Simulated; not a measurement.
## Magnetic state of KMnF3 from several starts

A self-consistent run ends on one state, which hangs on the start. Several orders of KMnF3 are therefore started and their energies compared.

Main program and level: unnamed code; PBEsol with U = 4 eV on Mn d; plane-wave spin-polarised DFT, collinear, PAW, self-consistent single point; PAW set soft_1.

## 1. The starting structure

Symmetry: Pm-3m, No. 221, cubic system. Conventional cell: a = 4.189 Å, b = 4.189 Å, c = 4.189 Å, α = 90.00°, β = 90.00°, γ = 90.00°. K has 12 F at 2.96 Å nearest. Mn has 6 F at 2.09 Å nearest. Nearest to F lie 2 Mn at 2.09 Å and 4 K at 2.96 Å. Farther neighbours and most contacts between anions are not listed.

## 2. Order 1, typed as ferro +

The density is converged from the given moments; the state reached depends on that start.

All moments start parallel, the simplest order.

File input.yaml:

```yaml
crystal:
  lattice:
    - [4.1893, 0.0, 0.0]
    - [0.0, 4.1893, 0.0]
    - [0.0, 0.0, 4.1893]
  atoms:
    - { symbol: K, position: [0.5, 0.5, 0.5] }
    - { symbol: Mn, position: [0.0, 0.0, 0.0], spin: 4.5 }
    - { symbol: F, position: [0.5, 0.0, 0.0] }
    - { symbol: F, position: [0.0, 0.5, 0.0] }
    - { symbol: F, position: [0.0, 0.0, 0.5] }
magnetization:
  spin_polarized: true
kpoints:
  mp_grid: { grid: [6, 6, 6] }
hamiltonian:
  xc: pbesol
  hubbard: { sites: [{ species: Mn, l: d, u_eff: 4.0 }] }
  pseudopotentials: { kind: paw, paw: { folder: soft_1 }, xc_functional: pbe }
scf:
  occupations: { method: fermi_dirac, width: 0.05 }
checkpoint:
  write: ground.run
  compress: false
  write_wavefunctions: false
  write_every: 100000
```

On the command line:

```sh
$ dft run input.yaml --threads 4 --pin off --max-ram 8192MiB --backend cpu --events-out ev --progress --plain --runs-dir out
```

Numbers of over 12 decimals in the logs are rounded to 6 here.

The program printed:

```text
K: projections on atomic orbitals take those of the free atom [Ne] 3s2 3p6 4s1, of charge +0.00 (hamiltonian.pseudopotentials.projection_atoms); the dataset's partial waves leave at most 2.3e-7 of an orbital's norm unspanned inside its sphere
Mn: projections on atomic orbitals take those of the free atom [Ne] 3s2 3p6 3d5 4s2, of charge +0.00 (hamiltonian.pseudopotentials.projection_atoms); the dataset's partial waves leave at most 9.1e-7 of an orbital's norm unspanned inside its sphere
F: projections on atomic orbitals take those of the free atom [He] 2s2 2p5, of charge +0.00 (hamiltonian.pseudopotentials.projection_atoms); the dataset's partial waves leave at most 1.6e-8 of an orbital's norm unspanned inside its sphere
Engine: dft, aarch64-unknown-linux-gnu
Pseudopotentials: kind: paw
Pseudopotential: K, paw, valence charge 9, recommended cutoff 420 eV (normal), soft_1/K.paw
Pseudopotential: Mn, paw, valence charge 15, recommended cutoff 420 eV (normal), soft_1/Mn.paw
Pseudopotential: F, paw, valence charge 7, recommended cutoff 420 eV (normal), soft_1/F.paw
Functional definition: PBEsol
  exchange = pbesol_x
  correlation = pbesol_c
Crystal: 5 atoms, lattice volume = 73.523 Å³
Basis set: ecut = 420 eV, 1419 PW (Γ)
Bands: 30, of which v1, the nominal top of the filled ones, is band 23 counted from 1 (22 counted from 0)
Symmetry: 48 space group operations
Space group: Pm-3m (ITA 221), of the structure as read, at distance tolerance 4.2e-5 Å
Magnetic group: BNS 221.92 (UNI 1594), of the structure as read, at distance tolerance 4.2e-5 Å
k-points: 20 of 216
Non-local potential: K, projectors of the file, l = 0: 3, l = 1: 2, l = 2: 2
Non-local potential: Mn, projectors of the file, l = 0: 3, l = 1: 2, l = 2: 3, l = 3: 1
Non-local potential: F, projectors of the file, l = 0: 2, l = 1: 2, l = 2: 1
PAW form: soft (Blöchl's): semilocal exchange-correlation on the pseudo side does not see the compensation charge
PAW frozen core: K, regenerated for the run's functional, and the local potential with it (the file was generated under x = pbe(κ = 0.804, μ = 0.219515), c = pbe(β = 0.066725))
PAW frozen core: Mn, regenerated for the run's functional, and the local potential with it (the file was generated under x = pbe(κ = 0.804, μ = 0.219515), c = pbe(β = 0.066725))
PAW frozen core: F, regenerated for the run's functional, and the local potential with it (the file was generated under x = pbe(κ = 0.804, μ = 0.219515), c = pbe(β = 0.066725))
PAW one-centre angular grid: K, 110 points (default); XC on 64 Gauss nodes
PAW one-centre angular grid: Mn, 590 points (default); XC on 64 Gauss nodes
PAW one-centre angular grid: F, 110 points (default); XC on 64 Gauss nodes
Initial density: superposition of atomic densities (chi_scale 0.1, normalization cell, long waves kept (reshape's long-wave potential 0.00 eV rms))
Starting moments: Σ|m| = 4.5 μB on 1 of 5 sites
Initial wavefunctions: pseudopotential atomic-orbital guess
Functional: x = pbesol(κ = 0.804, μ = 0.123457), c = pbesol(β = 0.046)
SCF iter   1: F=—  HF=-7804.606770 eV  |F-HF|=—  |Δ(HF+E_count)|=         —  Δρ=4.15e-1 (↑1.71e-1 ↓4.15e-1)  dr2=2.34e2  dr2_m=1.35e1  M=2.185 μB ∫|m|=2.185 μB  β_m=0.30  ethr=3.10e-3  ⟨swp⟩=6.1  Hψ=5047  notcnv=0
preconditioner: auto → Kerker (q_TF=auto, 2.514 Å⁻¹)  [metal: Δε(μ)=0.013 eV  Ē_g=13.044 eV  σ=0.050 eV  W_gap=0.07  n_scr=18 (ndim 8)  ℏωp=25.6 eV  f_vac=0.013  D(μ)=9.87/eV (n_scr^D=146)]
spin=Collinear: Kerker preconditioning applied to the charge; magnetization (m = ρ↑ − ρ↓) channel mixes plain (no charge-response kernel on spin).
SCF iter   2: F=—  HF=-7790.292974 eV  |F-HF|=—  |Δ(HF+E_count)|=    1.43e1  Δρ=9.50e-2 (↑5.59e-2 ↓9.50e-2)  dr2=5.18e0  dr2_m=1.81e0  M=5.000 μB ∫|m|=5.000 μB  β_m=1.00  ethr=3.10e-3  ⟨swp⟩=4.0  Hψ=3571  notcnv=0  defer=43
preconditioner: auto → Resta (q_TF=auto, 2.514 Å⁻¹)  ε∞=3.8  [insulator: Δε(μ)=0.685 eV  Ē_g=15.265 eV  σ=0.050 eV  W_gap=1.00  n_scr=18 (ndim 8)  ℏωp=25.6 eV  f_vac=0.006  D(μ)=0.00/eV (n_scr^D=0)  ε∞_Penn≈3.8]
spin=Collinear: Resta preconditioning applied to the charge; magnetization (m = ρ↑ − ρ↓) channel mixes plain (no charge-response kernel on spin).
SCF iter   3: F=—  HF=-7788.857863 eV  |F-HF|=—  |Δ(HF+E_count)|=    1.44e0  Δρ=3.41e-2 (↑2.70e-2 ↓3.41e-2)  dr2=1.59e0  dr2_m=3.30e-2  M=5.000 μB ∫|m|=5.004 μB  β_m=1.00  ethr=3.10e-3  ⟨swp⟩=2.6  Hψ=2740  notcnv=0  defer=66
SCF iter   4: F=—  HF=-7789.186696 eV  |F-HF|=—  |Δ(HF+E_count)|=   3.29e-1  Δρ=1.76e-2 (↑1.76e-2 ↓9.00e-3)  dr2=2.94e-1  dr2_m=4.43e-2  M=5.000 μB ∫|m|=5.003 μB  β_m=0.30  ethr=3.10e-3  ⟨swp⟩=2.6  Hψ=2701  notcnv=0  defer=81
Mixer restart at iter 4: flushing history
spin-set hold released at iteration 4 (site moments contracting): the magnetisation degrees of freedom join the quasi-Newton model from the next iteration; the mixer history was flushed
SCF iter   5: F=—  HF=-7789.400084 eV  |F-HF|=—  |Δ(HF+E_count)|=   2.13e-1  Δρ=7.48e-3 (↑7.48e-3 ↓5.17e-3)  dr2=8.17e-2  dr2_m=1.29e-2  M=5.000 μB ∫|m|=5.004 μB  β_m=0.52  ethr=6.54e-4  ⟨swp⟩=2.5  Hψ=2337  notcnv=0  defer=70
SCF iter   6: F=—  HF=-7789.692197 eV  |F-HF|=—  |Δ(HF+E_count)|=   2.92e-1  Δρ=3.33e-3 (↑3.33e-3 ↓2.65e-3)  dr2=2.06e-2  dr2_m=1.60e-3  M=5.000 μB ∫|m|=5.003 μB  β_m=0.58  ethr=1.82e-4  ⟨swp⟩=3.0  Hψ=2435  notcnv=0  defer=70
SCF iter   7: F=—  HF=-7789.706150 eV  |F-HF|=—  |Δ(HF+E_count)|=   1.40e-2  Δρ=9.72e-4 (↑8.32e-4 ↓9.72e-4)  dr2=3.02e-3  dr2_m=9.05e-5  M=5.000 μB ∫|m|=5.003 μB  β_m=0.76  ethr=4.59e-5  ⟨swp⟩=2.5  Hψ=2286  notcnv=0  defer=70
SCF iter   8: F=—  HF=-7789.706345 eV  |F-HF|=—  |Δ(HF+E_count)|=   1.95e-4  Δρ=4.96e-4 (↑4.96e-4 ↓4.13e-4)  dr2=5.18e-4  dr2_m=6.43e-6  M=5.000 μB ∫|m|=5.003 μB  β_m=0.74  ethr=6.70e-6  ⟨swp⟩=2.4  Hψ=1915  notcnv=0  defer=70
SCF iter   9: F=—  HF=-7789.706330 eV  |F-HF|=—  |Δ(HF+E_count)|=   1.51e-5  Δρ=1.25e-4 (↑1.25e-4 ↓1.13e-4)  dr2=4.16e-5  dr2_m=2.67e-7  M=5.000 μB ∫|m|=5.002 μB  β_m=0.87  ethr=1.15e-6  ⟨swp⟩=2.2  Hψ=1972  notcnv=0  defer=70
SCF iter  10: F=—  HF=-7789.706338 eV  |F-HF|=—  |Δ(HF+E_count)|=   8.09e-6  Δρ=1.66e-5 (↑1.66e-5 ↓1.50e-5)  dr2=2.41e-7  dr2_m=8.60e-8  M=5.000 μB ∫|m|=5.002 μB  β_m=0.93  ethr=9.24e-8  ⟨swp⟩=2.4  Hψ=1925  notcnv=0  defer=70
iter 11 met the thresholds in force, and the SCF goes on: an eigenvalue changes by 0.84 meV, over its tolerance of 0.50 meV (output.eigenvalues, Limitations)
SCF iter  11: F=-7789.706339 eV  HF=-7789.706339 eV  |F-HF|=1.90e-8  |Δ(HF+E_count)|=   5.66e-7  Δρ=6.60e-6 (↑6.60e-6 ↓3.46e-6)  dr2=4.24e-8  dr2_m=3.57e-9  M=5.000 μB ∫|m|=5.002 μB  β_m=0.97  ethr=2.22e-10  ⟨swp⟩=8.8  Hψ=4260  notcnv=0
iter 12 met the thresholds in force, and the SCF goes on: an eigenvalue changes by 0.08 meV, over its tolerance of 0.06 meV (output.eigenvalues, Limitations)
SCF iter  12: F=-7789.706339 eV  HF=-7789.706339 eV  |F-HF|=1.70e-9  |Δ(HF+E_count)|=   3.07e-8  Δρ=7.15e-7 (↑7.15e-7 ↓6.66e-7)  dr2=1.26e-9  dr2_m=3.58e-11  M=5.000 μB ∫|m|=5.002 μB  β_m=1.00  ethr=9.43e-11  ⟨swp⟩=1.0  Hψ=3232  notcnv=0
Mixer restart at iter 12: flushing history
SCF iter  13: F=-7789.706339 eV  HF=-7789.706339 eV  |F-HF|=4.55e-10  |Δ(HF+E_count)|=   2.26e-9  Δρ=6.27e-7 (↑6.27e-7 ↓3.17e-7)  dr2=4.91e-10  dr2_m=2.89e-11  M=5.000 μB ∫|m|=5.002 μB  ethr=2.80e-12  ⟨swp⟩=1.0  Hψ=3372  notcnv=0
SCF 1 converged in 13 iterations: F = -7789.706339 eV  dr2 = 4.91e-10
  greatest PAW one-centre occupation: 1.001 electrons in one spin orbital (limit 2), on the Mn atom at site 1 (counted from 0), in its partial waves of l = 1
SCF converged after 13 iterations
an eigenvalue changed by more than its tolerance at an iteration that met the thresholds in force, so the SCF went on 2 times, its first undamped step at iteration 12: the last check found none over its tolerance
Magnetization: 5.0000 μB (25.0000 up, 20.0000 down)
Absolute magnetization: 5.0025 μB (∫|ρ↑−ρ↓|, with the PAW one-centre terms)
Spin contamination: 0.0041 ħ² per cell (⟨S²⟩ above its minimum at these occupations)
Per-site moments (μB) at R_I (Å): [(0.000704148, 1.221942), (4.207843, 0.864043), (0.053444, 0.864043), (0.053444, 0.864043), (0.053444, 0.864043)]
Free energy (F): -7789.706339 eV
Harris-Foulkes:  -7789.706339 eV  (|F-HF|=4.55e-10)
Internal energy: -7789.706339 eV  (E = F + TS)
E sigma→0 (E₀):  -7789.706339 eV
Fermi energy:    7.269326 eV
--- Per-component energies (eV) ---
  E_band       = -534.828280
  E_kinetic    = 1158.485077
  E_local      = -5192.934586  (includes V_loc(G=0)·N_el)
  E_nonlocal   = 749.861184
  E_hartree    = 1979.603843
  E_xc         = -466.689713
  E_vxc        = -592.964733  (∫ρ·V_xc dr)
  E_hubbard    = 0.445763  (on-site DFT+U / exact-exchange correction)
  E_vhub       = -9.526011  (the Hubbard potential's part of the band-sum identity)
  E_paw        = -2661.195594  (= ΣΔE_a)
  E_vpaw       = -606.958201  (= ΣTr[D̂ρ^β])
  E_aug_tail   = 0.002123  (compensation charges beyond the density's cutoff)
  E_ewald      = -3357.689299
  E_core_change = 0.404864  (= ΣΔE_core)
  E_smearing   = -0.000000  (= −TS)
  E_closure    = -0.000000  (closes the sum)
  Σ components = -7789.706339   (vs F -7789.706339, Δ=0.00e0)
Occupation matrices written to <dir>
```

Wall time 2.9 s (4 threads of Arm Neoverse V1, shared host); peak memory 0.4 GiB.

The column dr2 measures how far the density is from self-consistency, as an energy; F and HF (Harris–Foulkes) agree once it is small.

Site moment by atom:

| atom | site moment (μB) |
| --- | --- |
| K1 | 0.00 |
| Mn2 | 4.21 |
| F3 | 0.05 |
| F4 | 0.05 |
| F5 | 0.05 |

The run ends ferromagnetic, with moments up to 4.21 μB.

## 3. Run 2 (antiferro q=(1/2,1/2,1/2) +−)

Wavevectors q are in fractions of the reciprocal vectors of the first cell as typed.

Now an order with opposed moments, at the same cutoff and smearing.

To compare like with like, the orbital state of the lowest run so far is carried over.

The cell is doubled to 10 atoms to hold this order.

File input.yaml:

```yaml
crystal:
  lattice:
    - [8.3786, 0.0, 0.0]
    - [4.1893, 4.1893, 0.0]
    - [4.1893, 0.0, 4.1893]
  atoms:
    - { symbol: K, position: [0.75, 0.5, 0.5] }
    - { symbol: K, position: [0.25, 0.5, 0.5] }
    - { symbol: Mn, position: [0.0, 0.0, 0.0], spin: 4.5 }
    - { symbol: Mn, position: [0.5, 0.0, 0.0], spin: -4.5 }
    - { symbol: F, position: [0.25, 0.0, 0.0] }
    - { symbol: F, position: [0.75, 0.0, 0.0] }
    - { symbol: F, position: [0.75, 0.5, 0.0] }
    - { symbol: F, position: [0.25, 0.5, 0.0] }
    - { symbol: F, position: [0.75, 0.0, 0.5] }
    - { symbol: F, position: [0.25, 0.0, 0.5] }
magnetization:
  spin_polarized: true
kpoints:
  mp_grid: { grid: [3, 6, 6] }
hamiltonian:
  xc: pbesol
  hubbard:
    occupation_matrices:
      a1_more:
        matrix:
          - [0.9948, 0.0, 0.0, 0.0, 0.0]
          - [0.0, 0.998, 0.0, 0.0, 0.0]
          - [0.0, 0.0, 0.998, 0.0, 0.0]
          - [0.0, 0.0, 0.0, 0.9948, 0.0]
          - [0.0, 0.0, 0.0, 0.0, 0.998]
      a1_less:
        matrix:
          - [0.0716, 0.0, 0.0, 0.0, 0.0]
          - [0.0, 0.0263, 0.0, 0.0, 0.0]
          - [0.0, 0.0, 0.0263, 0.0, 0.0]
          - [0.0, 0.0, 0.0, 0.0716, 0.0]
          - [0.0, 0.0, 0.0, 0.0, 0.0263]
    sites:
      - { site: 2, l: d, u_eff: 4.0, starting_ns: [{ spin: up, occupation_matrix: a1_more }, { spin: down, occupation_matrix: a1_less }] }
      - { site: 3, l: d, u_eff: 4.0, starting_ns: [{ spin: up, occupation_matrix: a1_less }, { spin: down, occupation_matrix: a1_more }] }
  pseudopotentials: { kind: paw, paw: { folder: soft_1 }, xc_functional: pbe }
scf:
  occupations: { method: fermi_dirac, width: 0.05 }
  lower_state_search: "off"
checkpoint:
  write: ground.run
  compress: false
  write_wavefunctions: false
  write_every: 100000
```

The program printed:

```text
[...]
Crystal: 10 atoms, lattice volume = 147.046 Å³
Basis set: ecut = 420 eV, 2891 PW (Γ)
Bands: 60, of which v1, the nominal top of the filled ones, is band 45 counted from 1 (44 counted from 0)
Symmetry: 48 space group operations
[...]
k-points: 10 of 108
[...]
Starting moments: Σ|m| = 9 μB on 2 of 10 sites
Starting magnetic order: antiferromagnet; a translation exchanges its spin sublattices: spin-degenerate at every k-point
[...]
SCF iter   1: F=—  HF=-15609.359493 eV  |F-HF|=—  |Δ(HF+E_count)|=         —  Δρ=3.07e-1 (↑3.07e-1 ↓3.07e-1)  dr2=4.44e2  dr2_m=2.36e1  M=0.000 μB ∫|m|=2.791 μB  β_m=0.30  ethr=3.10e-3  ⟨swp⟩=6.8  Hψ=2396  notcnv=0  defer=8
[...]
SCF iter  12: F=-15579.470726 eV  HF=-15579.470726 eV  |F-HF|=1.37e-9  |Δ(HF+E_count)|=   3.57e-8  Δρ=6.13e-7 (↑6.13e-7 ↓6.13e-7)  dr2=1.22e-9  dr2_m=7.28e-11  M=0.000 μB ∫|m|=9.640 μB  ethr=5.99e-11  ⟨swp⟩=1.0  Hψ=1598  notcnv=0
SCF 1 converged in 12 iterations: F = -15579.470726 eV  dr2 = 1.22e-9
[...]
SCF converged after 12 iterations
[...]
Magnetization: 0.0000 μB (45.0000 up, 45.0000 down)
Absolute magnetization: 9.6471 μB (∫|ρ↑−ρ↓|, with the PAW one-centre terms)
[...]
Per-site moments (μB) at R_I (Å): [(5.876359110734005e-17, 1.221942), (-5.87635911073402e-17, 1.221942), (4.185979, 0.864043), (-4.185979, 0.864043), (-4.633960498580261e-17, 0.864043), (4.670547862871574e-16, 0.864043), (4.252356567751881e-17, 0.864043), (-4.2523565677519257e-17, 0.864043), (1.7119854679855605e-17, 0.864043), (-1.711985467985573e-17, 0.864043)]
Free energy (F): -15579.470726 eV
[...]
Internal energy: -15579.470726 eV  (E = F + TS)
E sigma→0 (E₀):  -15579.470726 eV
Fermi energy:    6.873987 eV
[...]
--- Specified on-site occupations, and those of the state reported ---
  electrons in the specified blocks: 10.4114 specified, 10.4415 found
  site 2 (l=d) ↓: largest change of an orbital's occupation 0.0062; electrons 0.2221 specified, 0.2368 found; spectral distance 0.0088
  site 3 (l=d) ↑: largest change of an orbital's occupation 0.0062; electrons 0.2221 specified, 0.2368 found; spectral distance 0.0088
[...]
Occupation matrices written to <dir>
```

The job ended after 2.8 s (4 threads; peak memory 0.64 GiB; 10 s of CPU time).

Site moment by atom:

| atom | site moment (μB) |
| --- | --- |
| K1 | 0.00 |
| K2 | 0.00 |
| Mn3 | 4.19 |
| Mn4 | -4.19 |
| F5 | 0.00 |
| F6 | 0.00 |
| F7 | 0.00 |
| F8 | 0.00 |
| F9 | 0.00 |
| F10 | 0.00 |

The run ends antiferromagnetic, with moments up to 4.19 μB, 5.80 meV an atom below the first run in free energy.

## 4. Run 3 (antiferro q=(0,1/2,1/2) +−)

A self-consistent run from these starting moments shows which magnetic state they lead to.

The shells start from the occupation matrices of the lowest run so far, in the hope that the orders share one orbital state.

The cell is doubled to 10 atoms to hold this order.

This run holds the same structure in another cell (a 8.379 → 4.189 Å, b 5.925 → 8.379 Å, α 60.0 → 45.0°, β 45.0 → 90.0°, γ 45.0 → 90.0°).

File input.yaml:

```yaml
crystal:
  lattice:
    - [4.1893, 0.0, 0.0]
    - [0.0, 8.3786, 0.0]
    - [0.0, 4.1893, 4.1893]
  atoms:
    - { symbol: K, position: [0.5, 0.0, 0.5] }
    - { symbol: K, position: [0.5, 0.5, 0.5] }
    - { symbol: Mn, position: [0.0, 0.0, 0.0], spin: 4.5 }
    - { symbol: Mn, position: [0.0, 0.5, 0.0], spin: -4.5 }
    - { symbol: F, position: [0.5, 0.0, 0.0] }
    - { symbol: F, position: [0.5, 0.5, 0.0] }
    - { symbol: F, position: [0.0, 0.25, 0.0] }
    - { symbol: F, position: [0.0, 0.75, 0.0] }
    - { symbol: F, position: [0.0, 0.75, 0.5] }
    - { symbol: F, position: [0.0, 0.25, 0.5] }
magnetization:
  spin_polarized: true
kpoints:
  mp_grid: { grid: [6, 3, 6] }
hamiltonian:
  xc: pbesol
  hubbard:
    occupation_matrices:
      a1_more:
        matrix:
          - [0.9938, 0.0, 0.0, 0.0, 0.0]
          - [0.0, 0.998, 0.0, 0.0, 0.0]
          - [0.0, 0.0, 0.998, 0.0, 0.0]
          - [0.0, 0.0, 0.0, 0.9938, 0.0]
          - [0.0, 0.0, 0.0, 0.0, 0.998]
      a1_less:
        matrix:
          - [0.0778, 0.0, 0.0, 0.0, 0.0]
          - [0.0, 0.0271, 0.0, 0.0, 0.0]
          - [0.0, 0.0, 0.0271, 0.0, 0.0]
          - [0.0, 0.0, 0.0, 0.0778, 0.0]
          - [0.0, 0.0, 0.0, 0.0, 0.0271]
    sites:
      - { site: 2, l: d, u_eff: 4.0, starting_ns: [{ spin: up, occupation_matrix: a1_more }, { spin: down, occupation_matrix: a1_less }] }
      - { site: 3, l: d, u_eff: 4.0, starting_ns: [{ spin: up, occupation_matrix: a1_less }, { spin: down, occupation_matrix: a1_more }] }
  pseudopotentials: { kind: paw, paw: { folder: soft_1 }, xc_functional: pbe }
scf:
  occupations: { method: fermi_dirac, width: 0.05 }
  lower_state_search: "off"
checkpoint:
  write: ground.run
  compress: false
  write_wavefunctions: false
  write_every: 100000
```

The program printed:

```text
[...]
Crystal: 10 atoms, lattice volume = 147.046 Å³
Basis set: ecut = 420 eV, 2871 PW (Γ)
Bands: 60, of which v1, the nominal top of the filled ones, is band 45 counted from 1 (44 counted from 0)
Symmetry: 16 space group operations
[...]
k-points: 24 of 108
[...]
Starting moments: Σ|m| = 9 μB on 2 of 10 sites
[...]
Free energy (F): -15579.453204 eV
[...]
Internal energy: -15579.453204 eV  (E = F + TS)
E sigma→0 (E₀):  -15579.453204 eV
Fermi energy:    7.166949 eV
[...]
--- Specified on-site occupations, and those of the state reported ---
  electrons in the specified blocks: 10.4370 specified, 10.4338 found
[...]
Occupation matrices written to <dir>
[key lines of the parts left out:]
SCF converged after 13 iterations
Magnetization: 0.0000 μB (45.0000 up, 45.0000 down)
```

Elapsed: 6.2 s, on 4 threads; peak memory 0.78 GiB.

Site moment by atom:

| atom | site moment (μB) |
| --- | --- |
| K1 | 0.00 |
| K2 | 0.00 |
| Mn3 | 4.19 |
| Mn4 | -4.19 |
| F5 | 0.05 |
| F6 | -0.05 |
| F7 | 0.00 |
| F8 | 0.00 |
| F9 | 0.00 |
| F10 | 0.00 |

The run ends antiferromagnetic, with moments up to 4.19 μB, 4.05 meV an atom below the first run in free energy.

[end of part 1 of 2]

[Logs and program files are shortened in this print: banners, set-up blocks, solver, clock and traceback lines can be left out without a mark of their own.]

[Logs are printed without paths, hosts, clocks, repeated set-up lines and the standing remarks that a program may print on its own settings, such as how far it seeks lower states.]

[Hosts, paths, dates, database ids (printed as entryN), source tags and the programs' standing remarks are cut or masked in the printed files.]

[Where a cell is said to come from a database of computed structures, the database is the Materials Project.]
